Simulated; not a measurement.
# TiAl2 after a short run at 900 K: spectral function in the small cell's zone, part 2 of 3

Aim: the bands of TiAl2 after a short run at 900 K unfolded onto the small cell's zone, to see what atomic motion does to them.

DFT, LDA, plane-wave PAW, default files, scalar-relativistic.

So far. Step 2 (Dynamics at 900 K): Mean square displacement at the end: Ti 0.025 Å², Al 0.031 Å².

### 3. Unfolding onto the small cell

The supercell folds the bands of 4 small cells together. Projecting each state on the small cell's wave vectors undoes that and gives the initial-state part of what angle-resolved photoemission maps, without matrix elements.

File input.yaml:

```yaml
crystal:
  lattice:
    - [-1.97955, -6.0472, 0.0]
    - [7.9182, 0.0, 0.0]
    - [3.9591, 0.0, 8.063]
  atoms:
    - { symbol: Ti, position: [0.7051769095, 0.1788644441, 0.006750854] }
    - { symbol: Ti, position: [0.7055521289, 0.6568428421, 0.005966279] }
    - { symbol: Ti, position: [0.7105981344, 0.4199016631, 0.5029680535] }
    - { symbol: Ti, position: [0.704127649, 0.941537792, 0.5019253027] }
    - { symbol: Ti, position: [0.3381902019, 0.3224702469, 0.0063985441] }
    - { symbol: Ti, position: [0.3112187425, 0.8177225439, -0.0012336534] }
    - { symbol: Ti, position: [0.358999671, 0.5756392918, 0.5031519873] }
    - { symbol: Ti, position: [0.337126188, 0.0857359607, 0.493100758] }
    - { symbol: Al, position: [0.0052897681, 0.1323587624, 0.2426994505] }
    - { symbol: Al, position: [0.012926162, 0.644732285, 0.2630125314] }
    - { symbol: Al, position: [0.029001209, 0.3972837192, 0.7604656395] }
    - { symbol: Al, position: [0.017078458, 0.8883109448, 0.7370254792] }
    - { symbol: Al, position: [0.356346524, 0.9287635279, 0.2572545969] }
    - { symbol: Al, position: [0.3421924666, 0.4594451316, 0.254963076] }
    - { symbol: Al, position: [0.3354928496, 0.2014086566, 0.7494822081] }
    - { symbol: Al, position: [0.3811122267, 0.718802082, 0.7456766775] }
    - { symbol: Al, position: [0.6414583091, 0.2817331061, 0.2438313559] }
    - { symbol: Al, position: [0.6404366709, 0.7716454927, 0.2693323177] }
    - { symbol: Al, position: [0.6843336682, 0.5610921049, 0.7374683923] }
    - { symbol: Al, position: [0.6862101939, 0.050350557, 0.7617570067] }
    - { symbol: Al, position: [0.0239384703, -0.0015007802, 0.011754594] }
    - { symbol: Al, position: [0.0198598202, 0.5221544704, -0.0217670892] }
    - { symbol: Al, position: [0.0199823926, 0.2697096704, 0.490482373] }
    - { symbol: Al, position: [0.0206217375, 0.767722038, 0.4734740624] }
kpoints:
  mp_grid: { grid: [6, 4, 4] }
scf:
  occupations: { method: fermi_dirac, width: 0.05 }
  n_extra_bands: 25
hamiltonian:
  xc: lda
  pseudopotentials: { kind: paw }
output:
  forces: true
  stress: true
  dos:
    projected:
      site_lists:
        Ti: [0, 1, 2, 3, 4, 5, 6, 7]
        Al: [8, 9, 10, 11, 12, 13, 14, 15, 16, 17, 18, 19, 20, 21, 22, 23]
    de: 0.05
    e_range: [-30, 12]
    method: { smearing: { sigma: 0.1, scheme: gaussian } }
  eigenstates:
    kpoints:
      - [0.0, 0.0, 0.0]
      - [-0.08333333, 0.0, 0.0]
      - [-0.16666667, 0.0, 0.0]
      - [-0.25, 0.0, 0.0]
      - [-0.33333333, 0.0, 0.0]
      - [-0.41666667, 0.0, 0.0]
      # [... 21 more points ...]
      - [-0.20759175, -0.169633, 0.4151835]
      - [-0.276789, 0.107156, -0.446422]
    e_range: [-9.0, 4.0]
    unfold: { supercell_matrix: [[0, -1, 0], [2, 2, 0], [1, 1, 2]] }
  write_density: true
  write_potential: true
  elf: true
  volumetric_format: npy
```

Started as:

```sh
$ dft run input.yaml --threads 2 --pin off --max-ram 6144MiB --backend cpu --events-out ev --progress --plain --runs-dir out
```

Numbers of over 12 decimals in the logs are rounded to 6 here.

The program printed:

```text
[...]
Crystal: 24 atoms, lattice volume = 386.080 Å³
Basis set: ecut = 420 eV, 7537 PW (Γ)
Bands: 97, of which v1, the nominal top of the filled ones, is band 72 counted from 1 (71 counted from 0)
Symmetry: 1 space group operations
[...]
k-points: 52 of 96 (time reversal used)
[...]
SCF iter   1: F=—  HF=-27816.897363 eV  |F-HF|=—  |Δ(HF+E_count)|=         —  Δρ=5.47e-3  dr2=1.95e-1  ethr=1.77e-3  ⟨swp⟩=6.9  Hψ=23264  notcnv=0  defer=26
[...]
SCF iter   7: F=-27816.870987 eV  HF=-27816.870987 eV  |F-HF|=7.17e-9  |Δ(HF+E_count)|=   8.24e-8  Δρ=1.84e-6  dr2=1.18e-8  ethr=6.94e-11  ⟨swp⟩=14.7  Hψ=29832  notcnv=0
SCF 1 converged in 7 iterations: F = -27816.870987 eV  dr2 = 1.18e-8
[...]
NSCF: frozen V_eff on 29 k-points
SCF converged after 7 iterations
Free energy (F): -27816.870987 eV
[...]
Internal energy: -27816.777261 eV  (E = F + TS)
E sigma→0 (E₀):  -27816.824124 eV
Entropy (-TS):   -0.093726 eV (-3.905 meV/atom)
Fermi energy:    9.916626 eV
[...]
--- Forces (eV/Å), atoms counted from 1 ---
  atom   1  Ti    -0.34699876     0.20434596    -0.60816394
  atom   2  Ti     1.02506764     0.03463806    -0.28639514
  atom   3  Ti     0.20830396     0.41710757    -0.01936635
  atom   4  Ti    -0.48738529    -0.21437449    -0.38893494
  atom   5  Ti     0.50633529     0.49095813    -0.37565081
  atom   6  Ti     0.58026054    -0.96053321     0.09163341
  atom   7  Ti     0.36663016     1.86684268     0.71203650
  atom   8  Ti     0.16471929     0.58915358     0.27941673
  atom   9  Al     0.12023869    -0.29804542     0.38670919
  atom  10  Al    -1.71614697     0.31487090    -1.03963978
  atom  11  Al    -0.95423396     0.15357788    -0.87654738
  atom  12  Al    -0.14681552    -0.02585958     0.39181494
  atom  13  Al     1.83199550    -0.30772763    -0.41864904
  atom  14  Al    -0.33538015    -0.48674925    -0.47841166
  atom  15  Al     0.21345842    -0.98602211     0.21821861
  atom  16  Al     0.35465023     0.29419439     0.17125117
  atom  17  Al     0.20913712    -0.82984769     0.54162454
  atom  18  Al    -0.43029495    -1.59335752    -1.20193725
  atom  19  Al    -0.64731645     0.18682418     0.43921269
  atom  20  Al    -0.27854122     0.41863482    -0.10342530
  atom  21  Al     0.03938103     0.59257337    -0.39398511
  atom  22  Al    -0.48539427     0.06696503     1.01179805
  atom  23  Al    -0.42363629    -0.00536720     0.36050071
  atom  24  Al     0.63198048     0.07720182     1.58687395
  max |Σ_I F_I| component: 1.62e-5 eV/Å
--- Stress (GPa, compression-positive) ---
       -5.268709      -0.143920       0.494637
       -0.143920      -3.656129       0.249493
        0.494637       0.249493      -5.182422
  P = ⅓ Tr σ = -4.7024 GPa (-47.024 kbar)
--- Band table (eV; the first three rows and the last of 52) ---
  k-point 0: bands = [... 68 lower, 9.3294, 9.5390, 9.6482, 9.7929, 9.8296, 9.9325, 10.2203, 10.3303, ... 21 higher]
  k-point 1: bands = [... 68 lower, 9.6165, 9.7039, 9.7905, 9.8655, 9.9199, 9.9720, 10.0037, 10.1050, ... 21 higher]
  k-point 2: bands = [... 68 lower, 9.4101, 9.4669, 9.6897, 9.8135, 9.9288, 10.0575, 10.1871, 10.3004, ... 21 higher]
  k-point 51: bands = [... 68 lower, 9.5002, 9.5398, 9.7218, 9.7358, 10.0672, 10.1101, 10.1776, 10.2688, ... 21 higher]
```

Wall time 4.4 min (2 threads of Arm Neoverse V1, shared host); peak memory 1.7 GiB; 8.8 min of CPU time.

This step gave:

```yaml
free_energy: -27816.8710 eV
energy_at_zero_smearing: -27816.8241 eV
smearing_term_ts: 0.09373 eV
fermi_energy: 9.917 eV
pressure: -4.702 GPa
zero_of_energy: Fermi level
share_of_occupied_states_in_no_projected_shell: 0.0106 of the occupied states in the window
dos_at_the_fermi_level: 11.15 states/eV/cell
```

A(k,E), total over k along the path and E. Zero: Fermi level.

Ten even steps from '0' (0.01 eV⁻¹) to '9' (4.96 eV⁻¹), each cell a mean:
```
002336564224210024311242112365
222574335666732222578977776669
779984237887667743589877898877
873213553213567566553132111244
323333551100253667853102101343
775443313324546433223221443421
335556665686433443333112456533
666644236666546764333213214311
665697952210265344113531133268
223323330000132102333665530222
000221032000310100222352331110
001101003201000200011024104200
001001001221100020011221332300
010000100032000011222143001121
010000000034000014212213422001
110000110023421233210002572000
300000010210145422100011124300
110000013200000000200120223343
010000013200000000123112001233
002000112100000000000120000021
001201221200000000011100000001
000121110020000000211000000000
```
Columns: k along the path (Å⁻¹) from 0 to 4.47 (not evenly spaced); rows upwards: E (eV) from -8.7 to 2.22.

Peaks of A(k,E) at the labelled points: for each region the eleven nearest the zero at most, each over 6 % of that point's highest, and the highest may be left out; weight and spread sum the levels within three half widths or 0.3 eV, so near peaks share levels. Peaks of the spectral function, the first 40 of 81 rows:

| point | weight on | E (eV) | A (1/eV) | weight near the peak | rms spread of levels (eV) |
| --- | --- | --- | --- | --- | --- |
| Γ | total | -5.3 | 0.452 | 0.129 | 0.109 |
| Γ | total | -2.26 | 3.385 | 0.965 | 0.09 |
| Γ | total | -1.74 | 6.375 | 2.78 | 0.12 |
| Γ | total | -0.7 | 4.143 | 1.965 | 0.107 |
| Γ | total | -0.6 | 4.731 | 2.779 | 0.171 |
| Γ | total | -0.38 | 4.106 | 1.755 | 0.134 |
| Γ | total | 0.32 | 4.853 | 1.819 | 0.112 |
| Γ | total | 0.7 | 5.15 | 2.782 | 0.171 |
| Γ | total | 0.84 | 5.024 | 2.894 | 0.147 |
| Γ | total | 1.54 | 1.316 | 0.486 | 0.132 |
| Y | total | -2.92 | 3.162 | 0.909 | 0.107 |
| Y | total | -2.68 | 1.297 | 0.992 | 0.124 |
| Y | total | -1.94 | 6.94 | 3.622 | 0.149 |
| Y | total | -1.76 | 5.3 | 3.039 | 0.139 |
| Y | total | -1.12 | 3.944 | 0.908 | 0.054 |
| Y | total | -0.7 | 5.125 | 1.875 | 0.095 |
| Y | total | -0.56 | 3.266 | 1.832 | 0.092 |
| Y | total | 0.18 | 3.829 | 0.96 | 0.053 |
| Y | total | 1.12 | 7.226 | 2.755 | 0.085 |
| Y | total | 1.58 | 4.224 | 2.1 | 0.136 |
| Y | total | 1.7 | 4.093 | 2.212 | 0.148 |
| C_0 | total | -2.66 | 0.405 | 0.11 | 0.159 |
| C_0 | total | -1.76 | 3.696 | 1.869 | 0.136 |
| C_0 | total | -1.48 | 3.924 | 2.319 | 0.18 |
| C_0 | total | -1.26 | 3.269 | 2.025 | 0.176 |
| C_0 | total | -1.1 | 3.156 | 1.857 | 0.136 |
| C_0 | total | -0.94 | 4.008 | 1.482 | 0.11 |
| C_0 | total | -0.28 | 3.054 | 0.98 | 0.08 |
| C_0 | total | 0.94 | 5.592 | 2.592 | 0.134 |
| C_0 | total | 1.7 | 3.432 | 1.711 | 0.143 |
| C_0 | total | 2.12 | 2.608 | 1.315 | 0.161 |
| SIGMA_0 | total | -2.66 | 0.405 | 0.11 | 0.159 |
| SIGMA_0 | total | -1.76 | 3.696 | 1.869 | 0.136 |
| SIGMA_0 | total | -1.48 | 3.924 | 2.319 | 0.18 |
| SIGMA_0 | total | -1.26 | 3.269 | 2.025 | 0.176 |
| SIGMA_0 | total | -1.1 | 3.156 | 1.857 | 0.136 |
| SIGMA_0 | total | -0.94 | 4.008 | 1.482 | 0.11 |
| SIGMA_0 | total | -0.28 | 3.054 | 0.98 | 0.08 |
| SIGMA_0 | total | 0.94 | 5.592 | 2.592 | 0.134 |
| SIGMA_0 | total | 1.7 | 3.432 | 1.711 | 0.143 |

The DOS has structure finer than the step of the table below, so its rows give means over 0.5 eV, whole bins alone (the curve runs from -11.7 to 1.93 eV). Peaks (eV: height): total -1.68: 20.4, 1.62: 29.9; Al 3p -3.17: 6.08, -2.38: 8.68, -1.68: 9.22, 1.52: 4.27; Ti 3d 1.62: 22.6; Al 3s -6.28: 2.14, -5.97: 2.65, -5.38: 2.85, -4.67: 2.54; Ti 4s -9.28: 0.763, -7.78: 0.654, -6.97: 0.647, 1.52: 0.972.

* holds the states left over by the projection beside any projected weight of its own. Table of DOS by E, zero at the Fermi level; means over each step; values in states/eV/cell:

| E (eV) | total | Al 3p | Ti 3d | Al 3s | Ti 4s | Ti 4p* |
| --- | --- | --- | --- | --- | --- | --- |
| -10.5 | 1.0e-4 | 0 | 0 | 5.6e-5 | 4.4e-5 | 0 |
| -10.0 | 0.465 | 0.0477 | 0.00109 | 0.239 | 0.175 | 0.00161 |
| -9.5 | 2.24 | 0.505 | 0.0101 | 1.07 | 0.635 | 0.0145 |
| -9.0 | 2.59 | 0.849 | 0.0241 | 1.16 | 0.527 | 0.0240 |
| -8.5 | 3.36 | 1.31 | 0.0592 | 1.42 | 0.531 | 0.0379 |
| -8.0 | 3.73 | 1.59 | 0.101 | 1.50 | 0.499 | 0.0463 |
| -7.5 | 3.96 | 1.77 | 0.155 | 1.54 | 0.439 | 0.0548 |
| -7.0 | 4.72 | 2.15 | 0.253 | 1.70 | 0.548 | 0.0645 |
| -6.5 | 5.38 | 2.48 | 0.350 | 1.89 | 0.582 | 0.0773 |
| -6.0 | 6.29 | 2.94 | 0.526 | 2.22 | 0.512 | 0.0976 |
| -5.5 | 6.61 | 2.96 | 0.728 | 2.42 | 0.393 | 0.102 |
| -5.0 | 6.57 | 2.81 | 0.996 | 2.39 | 0.277 | 0.0984 |
| -4.5 | 7.23 | 3.26 | 1.21 | 2.29 | 0.362 | 0.105 |
| -4.0 | 6.79 | 3.54 | 1.23 | 1.48 | 0.464 | 0.0907 |
| -3.5 | 8.13 | 4.49 | 1.64 | 1.33 | 0.542 | 0.121 |
| -3.0 | 10.0 | 5.76 | 2.25 | 1.35 | 0.499 | 0.166 |
| -2.5 | 12.8 | 7.61 | 3.41 | 1.10 | 0.422 | 0.236 |
| -2.0 | 16.0 | 8.14 | 6.26 | 0.917 | 0.374 | 0.287 |
| -1.5 | 17.2 | 7.08 | 8.47 | 0.897 | 0.419 | 0.325 |
| -1.0 | 15.6 | 5.19 | 9.11 | 0.648 | 0.317 | 0.310 |
| -0.5 | 14.3 | 3.69 | 9.42 | 0.531 | 0.282 | 0.341 |
| 0.0 | 12.1 | 2.37 | 8.67 | 0.436 | 0.260 | 0.370 |
| 0.5 | 16.0 | 2.79 | 11.6 | 0.549 | 0.429 | 0.621 |
| 1.0 | 23.8 | 3.51 | 17.9 | 0.741 | 0.719 | 0.946 |
| 1.5 | 28.5 | 4.01 | 21.6 | 0.884 | 0.916 | 1.11 |

This run's widths, added to any smearing of the DOS itself: Gaussian 0.2 eV, Lorentzian 0.1 eV plus 0.03 an eV of depth. The intensity by binding energy, zero at the Fermi level; values in % of the maximum within 13 eV:

| binding energy (eV) | 21.2 eV | 60 eV | 1486.7 eV | 5950 eV |
| --- | --- | --- | --- | --- |
| -1.0 | 1.44 | 1.46 | 1.69 | 1.21 |
| -0.5 | 3.28 | 3.29 | 3.27 | 2.04 |
| 0.0 | 47.7 | 47.1 | 37.0 | 17.3 |
| 0.5 | 99.1 | 98.5 | 80.9 | 39.4 |
| 1.0 | 96.5 | 96.8 | 86.5 | 45.6 |
| 1.5 | 89.9 | 91.4 | 95.2 | 58.3 |
| 2.0 | 68.4 | 71.1 | 86.5 | 57.5 |
| 2.5 | 39.8 | 43.0 | 74.5 | 61.4 |
| 3.0 | 27.2 | 29.9 | 70.6 | 68.8 |
| 3.5 | 20.9 | 23.1 | 66.5 | 70.5 |
| 4.0 | 16.5 | 18.4 | 65.6 | 73.4 |
| 4.5 | 15.9 | 17.8 | 79.4 | 91.7 |
| 5.0 | 13.7 | 15.5 | 80.1 | 94.0 |
| 5.5 | 11.0 | 12.9 | 80.1 | 96.7 |
| 6.0 | 8.83 | 10.7 | 76.1 | 94.2 |
| 6.5 | 6.60 | 8.23 | 66.6 | 84.7 |
| 7.0 | 5.27 | 6.72 | 60.3 | 77.8 |
| 7.5 | 4.01 | 5.27 | 53.4 | 69.3 |
| 8.0 | 3.31 | 4.45 | 51.5 | 68.1 |
| 8.5 | 2.66 | 3.63 | 47.9 | 64.6 |
| 9.0 | 2.00 | 2.71 | 41.0 | 56.9 |
| 9.5 | 1.53 | 2.02 | 34.8 | 49.9 |
| 10.0 | 0.647 | 0.814 | 13.3 | 19.3 |
| 10.5 | 0.275 | 0.337 | 3.92 | 5.45 |
| 11.0 | 0.188 | 0.226 | 2.12 | 2.86 |
| 11.5 | - | 0.174 | 1.42 | 1.88 |

Maxima picked by a test of local sharpness, so broad peaks and shoulders can be missing; peaks within 0.45 eV of a curve's cut are left out. Valence peaks, by row:

| photon energy (eV) | binding energy (eV) | height (% of the maximum within 13 eV) | main shell | its share (%) |
| --- | --- | --- | --- | --- |
| 21.2 | 1.6 | 91.73 | Ti 3d | 96.48 |
| 21.2 | 0.85 | 100 | Ti 3d | 97.9 |
| 21.2 | 0.45 | 99.92 | Ti 3d | 98.3 |
| 60 | 1.6 | 93.66 | Ti 3d | 91.8 |
| 60 | 0.85 | 100 | Ti 3d | 95.13 |
| 60 | 0.45 | 99.23 | Ti 3d | 96.17 |
| 1487 | 7.7 | 54.72 | Al 3s | 74.72 |
| 1487 | 5.9 | 77.8 | Al 3s | 75.23 |
| 1487 | 5.35 | 83.41 | Al 3s | 76.94 |
| 1487 | 4.7 | 81.11 | Al 3s | 75.5 |
| 1487 | 3.15 | 72.22 | Al 3s | 51.93 |
| 1487 | 2.7 | 74.02 | Al 3s | 43.22 |
| 1487 | 1.65 | 100 | Ti 3d | 45.61 |
| 1487 | 0.95 | 86.68 | Ti 3d | 57.44 |
| 1487 | 0.5 | 80.99 | Ti 3d | 62.51 |
| 5950 | 8.25 | 68.6 | Al 3s | 72.93 |
| 5950 | 7.7 | 71.52 | Al 3s | 74.24 |
| 5950 | 5.9 | 95.93 | Al 3s | 79.24 |
| 5950 | 5.35 | 100 | Al 3s | 83.35 |
| 5950 | 3.2 | 73.08 | Al 3s | 66.81 |
| 5950 | 1.65 | 61.32 | Al 3s | 55.09 |

Shapes are the site's partial DOS without matrix elements, which overweights lines from ligand s bands. The intensity by emission energy less the core level's binding energy, zero at the Fermi level; read off at these points; values in % of the unpolarised maximum:

| emission energy less the core level's binding energy (eV) | Ti L-alpha | Al K-beta | Al K-beta, E along x | Al K-beta, E along y | Al K-beta, E along z | Al L2,3 |
| --- | --- | --- | --- | --- | --- | --- |
| -11.50 | 0.178 | 1.21 | 1.27 | 1.24 | 1.12 | 1.18 |
| -11.00 | 0.207 | 1.62 | 1.70 | 1.67 | 1.49 | 1.94 |
| -10.50 | 0.250 | 2.47 | 2.58 | 2.59 | 2.23 | 4.96 |
| -10.00 | 0.328 | 4.51 | 4.70 | 4.82 | 4.01 | 16.8 |
| -9.50 | 0.476 | 8.31 | 8.71 | 8.69 | 7.52 | 36.2 |
| -9.00 | 0.728 | 12.9 | 14.0 | 12.5 | 12.3 | 48.2 |
| -8.50 | 1.14 | 17.7 | 19.8 | 16.5 | 16.8 | 56.4 |
| -8.00 | 1.71 | 22.1 | 24.9 | 22.1 | 19.3 | 62.2 |
| -7.50 | 2.46 | 25.8 | 28.6 | 28.4 | 20.4 | 65.1 |
| -7.00 | 3.52 | 29.9 | 31.9 | 34.5 | 23.4 | 71.1 |
| -6.50 | 4.90 | 34.4 | 36.3 | 39.0 | 28.0 | 79.5 |
| -6.00 | 6.76 | 38.4 | 42.0 | 41.7 | 31.6 | 89.6 |
| -5.50 | 9.21 | 41.1 | 44.7 | 43.0 | 35.5 | 98.0 |
| -5.00 | 12.0 | 43.2 | 46.7 | 45.0 | 37.7 | 99.4 |
| -4.50 | 14.4 | 47.1 | 49.7 | 48.2 | 43.4 | 89.2 |
| -4.00 | 16.8 | 54.1 | 53.7 | 55.2 | 53.2 | 69.6 |
| -3.50 | 21.6 | 65.1 | 64.3 | 65.7 | 65.4 | 59.6 |
| -3.00 | 29.9 | 79.7 | 77.4 | 78.3 | 83.3 | 55.2 |
| -2.50 | 45.3 | 94.1 | 86.8 | 89.0 | 106 | 47.7 |
| -2.28 | 55.4 | 98.3 | 88.9 | 90.5 | 115 | 44.7 |
| -2.08 | 66.0 | 99.9 | 89.7 | 89.7 | 120 | 42.5 |
| -2.00 | 70.2 | 99.8 | 89.6 | 88.8 | 121 | 41.7 |
| -1.50 | 90.5 | 89.8 | 81.8 | 78.3 | 109 | 36.6 |
| -1.00 | 99.2 | 70.7 | 64.2 | 64.5 | 83.2 | 29.0 |
| -0.88 | 99.9 | 66.0 | 59.8 | 60.7 | 77.1 | 27.4 |
| -0.50 | 93.6 | 50.0 | 44.7 | 46.5 | 57.7 | 22.1 |
| 0.00 | 54.2 | 26.7 | 22.8 | 25.0 | 30.4 | 10.7 |
| 0.50 | 14.6 | 10.3 | 8.80 | 9.65 | 11.6 | 1.96 |
| 1.00 | 3.87 | 4.72 | 4.20 | 4.41 | 5.30 | 0.474 |

Sums over each group's atoms; left-over states aren't shared out by site. Site centres, by row:

| group | element | shell | occupied states | centre of occupied part (eV) | centre up to the window's top (eV) |
| --- | --- | --- | --- | --- | --- |
| Ti | Ti | 4s | 4.457 | -5.419 | -3.967 |
| Ti | Ti | 3d | 25.31 | -1.769 | -0.1636 |
| Al | Al | 3s | 14.14 | -5.411 | -4.828 |
| Al | Al | 3p | 34.71 | -3.515 | -2.798 |

Valence density in the bc plane at fractional x = 0.335, with atoms of Ti and Al within 0.2 Å of it. It is the smooth field of the valence electrons, not physical close to the nuclei.

Ten steps, logarithmic in the rise over the least value, from '0' (0.07 × 1e0 e/Å³) to '9' (9.62 × 1e0 e/Å³), each cell a mean:
```
1111148996211111489962
1111124675211111257752
1112112232211111123332
1221121111111211211111
1210011111111111111111
1110001111111100011111
1111001111111210011111
1112111211111121111111
2111222211222111222111
5532111112465421111123
7875211112589741111124
8998411112589973111114
6998521111379984111112
3687521111236764211111
1244321222222332222211
1111112211222111222111
1111111210012111221001
1111111210001111121000
1111111111001211112100
1111111111111211112211
2111222211122212222222
1111356531111123454311
1111379873111113788631
1111379995211113799851
```
Columns run along b (7.9 Å), rows up along c (9.0 Å). Atoms in or near the plane, at fractional coordinates: Ti at (0.32, 0.01), Ti at (0.82, 0.00), Ti at (0.58, 0.50), Ti at (0.09, 0.49), Al at (0.93, 0.26), Al at (0.46, 0.25), Al at (0.20, 0.75).

Electrostatic potential energy in the bc plane at fractional x = 0.335, with atoms of Ti and Al within 0.2 Å of it. With pseudopotentials it is smooth inside the atoms' cores, unlike the true potential.

Values in eV, 13 rows by 16 columns, each cell a mean:
```
 10  12  11   6 -12 -24 -22  -3  10  12  11   6 -14 -25 -22  -3
  8   6   2   5   7   3   1   6   9   7   4   6   7   2  -1   5
  9  -2  -5  -3  -3   8  11  12  10   1  -7  -5  -2   8  11  12
 11   5  -5   1  -6   0  10  12  11   6  -5  -2  -6   0  11  12
  6   7   6   0  -2   4   8   6   4   6   6   1  -1   4   9   8
-19 -19  -4   8  11  11   7  -8 -22 -19  -3   9  11  11   9  -3
-23 -28 -25  -4  10  12  10  -2 -24 -28 -22   0  11  12  11   1
  0 -14 -17  -5   8   9   9   8   0 -12 -12   1   8   8   9   9
  7   9   7   8   8   1  -6  -4   2   8   9   9   5  -5  -5  -2
 -4   8  12  12  11   2  -5   4  -5   2  11  12   8  -5   1   0
 -5   6  10  10  10   9   1  -4  -6  -1   9  10   9   6  -3  -5
  9  10   8  -3 -12  -7   5   9   8   9   8   0  -8  -4   6   8
 12  12   9  -8 -27 -27 -17   4  12  12   9  -7 -26 -27 -14   5
```
Columns run along b (7.9 Å; values clipped at the 3rd and 97th percentile), rows up along c (9.0 Å). Atoms in or near the plane, at fractional coordinates: Ti at (0.32, 0.01), Ti at (0.82, 0.00), Ti at (0.58, 0.50), Ti at (0.09, 0.49), Al at (0.93, 0.26), Al at (0.46, 0.25), Al at (0.20, 0.75).

ELF in the bc plane at fractional x = 0.335, with atoms of Ti and Al within 0.2 Å of it. It is the smooth field of the valence electrons, not physical close to the nuclei.

Ten even steps from '0' (0.04) to '9' (0.67), each cell a mean:
```
2664138577125641485771
2688513785126874148861
4899962121137998522221
6876687421258877863112
7840037754578611477534
7850204876578610048755
6872002786568830027865
3577424874225784248853
0136899962111368999731
4532589841366325898522
9884147731687731477413
8337215641482571156412
6637503662176683146521
2688514787326773258862
3133215899742221378987
7411137865675323686457
7754468720048755783002
3776678830205876784010
2776557861004875577200
5874223576436863246753
9863111247899851112589
9851167522699732454247
6741287761267622888613
3652174165036521752740
```
Columns run along b (7.9 Å), rows up along c (9.0 Å). Atoms in or near the plane, at fractional coordinates: Ti at (0.32, 0.01), Ti at (0.82, 0.00), Ti at (0.58, 0.50), Ti at (0.09, 0.49), Al at (0.93, 0.26), Al at (0.46, 0.25), Al at (0.20, 0.75).

Recipe: projected DOS times atomic cross section and asymmetry factor (unpolarised light, 90° from the beam), occupied states only, Fermi edge at 300 K, a Lorentzian width of 0.1 eV growing by 0.03 eV per eV of binding energy, and a resolution of 0.2 eV. Curves are cut 10 eV under the photon energy, above any shell that the free atom's threshold puts out of reach, or at the lower edge of the window: 11.2 eV at 21.2 eV, 11.7 eV at 60 eV, 11.7 eV at 1486.7 eV and 11.7 eV at 5950 eV. A star in tables and legends marks shells that hold the states left over by the projection (1.1 % of the filled ones), a stand-in for orbitals that the files don't project on. Matrix elements of the solid and inelastic losses aren't modelled, nor non-dipole terms, which matter above 3 keV.

Share of each shell in the spectrum's area (%), by photon energy:

| shell | 21.2 eV | 60 eV | 1486.7 eV | 5950 eV |
| --- | --- | --- | --- | --- |
| Al 3s | 4.4 | 5.3 | 54.8 | 70.5 |
| Al 3p | 3.1 | 9.1 | 12.7 | 4.0 |
| Ti 4s | 0.7 | 0.7 | 11.3 | 22.4 |
| Ti 3d | 91.6 | 84.8 | 20.5 | 2.7 |

At the Fermi level the DOS is 11.15 states/eV a cell, and on the broadened curves Ti 3d holds 72 % of the total there.

(Continued in part 3 of 3.)

[Logs are printed without paths, hosts, clocks, repeated set-up lines and the standing remarks that a program may print on its own settings, such as how far it seeks lower states.]

[Hosts, paths, dates, database ids (printed as entryN), source tags and the programs' standing remarks are cut or masked in the printed files.]

[Maps of the electrostatic potential energy from the program leave out the sawtooth potential of an applied field or a dipole correction, so their vacuum need not be flat; work functions include it.]
